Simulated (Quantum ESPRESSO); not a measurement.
Records of electronic-structure calculations.

```
! title: BN (P6_3/mmc): third-order response
! method: DFT LDA, scalar-relativistic, plane waves, PseudoDojo norm-conserving pseudopotentials
! program: Quantum ESPRESSO 8.0 development, patched
! settings of one run: cutoff 84 Ry, 12×12×4 k-mesh, fixed occupations, response threshold 1.00e-18, field response on, Raman on, q point (0, 0, 0)
! notes: The database entry behind the starting cell differs from later determinations by our own check (about 0.3 % short, minor phase). These are harmonic frequencies at zero temperature: anharmonic shifts and linewidths and thermal expansion are left out.
! space group after relaxation: P6_3/mmc
! volume per atom: 8.69 Å³
! gap on the k-mesh: 4.09 eV
! highest optical zone-centre mode (no LO-TO term): 1386 cm⁻¹
! lowest optical zone-centre mode: 50.6 cm⁻¹
! highest mode moved by the LO-TO term: 1618 cm⁻¹
! mean high-frequency dielectric constant: 4.18
! largest Born charge in size (third of the trace): 2.07 e
! mean static dielectric constant: 5.53
! imaginary optical modes at the zone centre (no q mesh in this session): none
CELL_PARAMETERS angstrom
2.48907 0.00000 0.00000
-1.24454 2.15560 0.00000
0.00000 0.00000 6.48083
ATOMIC_POSITIONS crystal
B 0.33333 0.66667 0.25000
B 0.66667 0.33333 0.75000
N 0.33333 0.66667 0.75000
N 0.66667 0.33333 0.25000
```

```
! title: GaP (F-43m): third-order response
! method: DFT LDA, scalar-relativistic, plane waves, PseudoDojo norm-conserving pseudopotentials
! program: Quantum ESPRESSO 8.0 development, patched
! settings of one run: cutoff 80 Ry, 8×8×8 k-mesh, fixed occupations, response threshold 1.00e-18, field response on, Raman on, q point (0, 0, 0)
! notes: The field response is not converged in its k mesh. ε∞, the Born charges and what follows from them are probably not converged in the k mesh. These are harmonic frequencies at zero temperature: anharmonic shifts and linewidths and thermal expansion are left out.
! space group after relaxation: F-43m
! volume per atom: 19.5 Å³
! gap on the k-mesh: 1.44 eV
! highest optical zone-centre mode (no LO-TO term): 365.2 cm⁻¹
! highest mode moved by the LO-TO term (probably not converged in the k mesh): 394.7 cm⁻¹
! mean high-frequency dielectric constant (probably not converged in the k mesh): 11.6
! largest Born charge in size (third of the trace) (probably not converged in the k mesh): 2.16 e
! mean static dielectric constant (probably not converged in the k mesh): 13.5
! imaginary optical modes at the zone centre (no q mesh in this session): none
CELL_PARAMETERS angstrom
-2.69373 0.00000 2.69373
0.00000 2.69373 2.69373
-2.69373 2.69373 0.00000
ATOMIC_POSITIONS crystal
Ga 0.00000 0.00000 0.00000
P 0.25000 0.25000 0.25000
```

Measured cost of this study's runs, whether or not they are used above (LDA), on shared hosts:

| program | run | formula | atoms | k-mesh | cutoff | hardware | runs | wall time |
| --- | --- | --- | --- | --- | --- | --- | --- | --- |
| Quantum ESPRESSO's pw.x | SCF | GaP | 2 | 6×6×6 | 80 Ry | 4 MPI ranks of Intel Xeon at 2.70GHz | 1 | 4.3 s |
| Quantum ESPRESSO's pw.x | cell relaxation | GaP | 2 | 8×8×8 | 96 Ry | 4 MPI ranks of Intel Xeon at 2.70GHz | 1 | 39 s |
| Quantum ESPRESSO's pw.x | SCF | GaP | 2 | 8×8×8 | 80 Ry | 4 MPI ranks of Intel Xeon at 2.70GHz | 1 | 10 s |
| Quantum ESPRESSO's ph.x | phonons by linear response | GaP | 2 | 8×8×8 | 80 Ry | 4 MPI ranks of Intel Xeon at 2.70GHz | 1 | 9.7 min |
| Quantum ESPRESSO's dynmat.x | zone-centre modes, IR and Raman | GaP | 2 | 8×8×8 | 80 Ry | 1 thread of Intel Xeon at 2.70GHz | 3 | 0.74 to 0.81 s each |
| Quantum ESPRESSO's dynmat.x | zone-centre modes, IR and Raman (altered settings) | GaP | 2 | 8×8×8 | 80 Ry | 1 thread of Intel Xeon at 2.70GHz | 1 | 0.74 s |
| Quantum ESPRESSO's pw.x | SCF | BN | 4 | 9×9×4 | 84 Ry | 4 MPI ranks of Intel Xeon at 2.70GHz | 1 | 8.6 s |
| Quantum ESPRESSO's pw.x | cell relaxation | BN | 4 | 12×12×4 | 101 Ry | 4 MPI ranks of Intel Xeon at 2.70GHz | 1 | 2.1 min |
| Quantum ESPRESSO's pw.x | SCF | BN | 4 | 12×12×4 | 84 Ry | 4 MPI ranks of Intel Xeon at 2.70GHz | 1 | 15 s |
| Quantum ESPRESSO's ph.x | phonons by linear response | BN | 4 | 12×12×4 | 84 Ry | 4 MPI ranks of Intel Xeon at 2.70GHz | 1 | 8.9 min |
| Quantum ESPRESSO's dynmat.x | zone-centre modes, IR and Raman | BN | 4 | 12×12×4 | 84 Ry | 1 thread of Intel Xeon at 2.70GHz | 4 | 0.68 to 0.72 s each |
| Quantum ESPRESSO's dynmat.x | zone-centre modes, IR and Raman (altered settings) | BN | 4 | 12×12×4 | 84 Ry | 1 thread of Intel Xeon at 2.70GHz | 1 | 0.68 s |

Each time is that of one step. Some steps read the files of earlier runs, which need not all be listed here.

[Host names and launcher messages were left out of these logs when they were recorded.]

[Logs are printed without paths, hosts, clocks, repeated set-up lines and the standing remarks that a program may print on its own settings, such as how far it seeks lower states.]

[Hosts, paths, dates, database ids (printed as entryN), source tags and the programs' standing remarks are cut or masked in the printed files.]
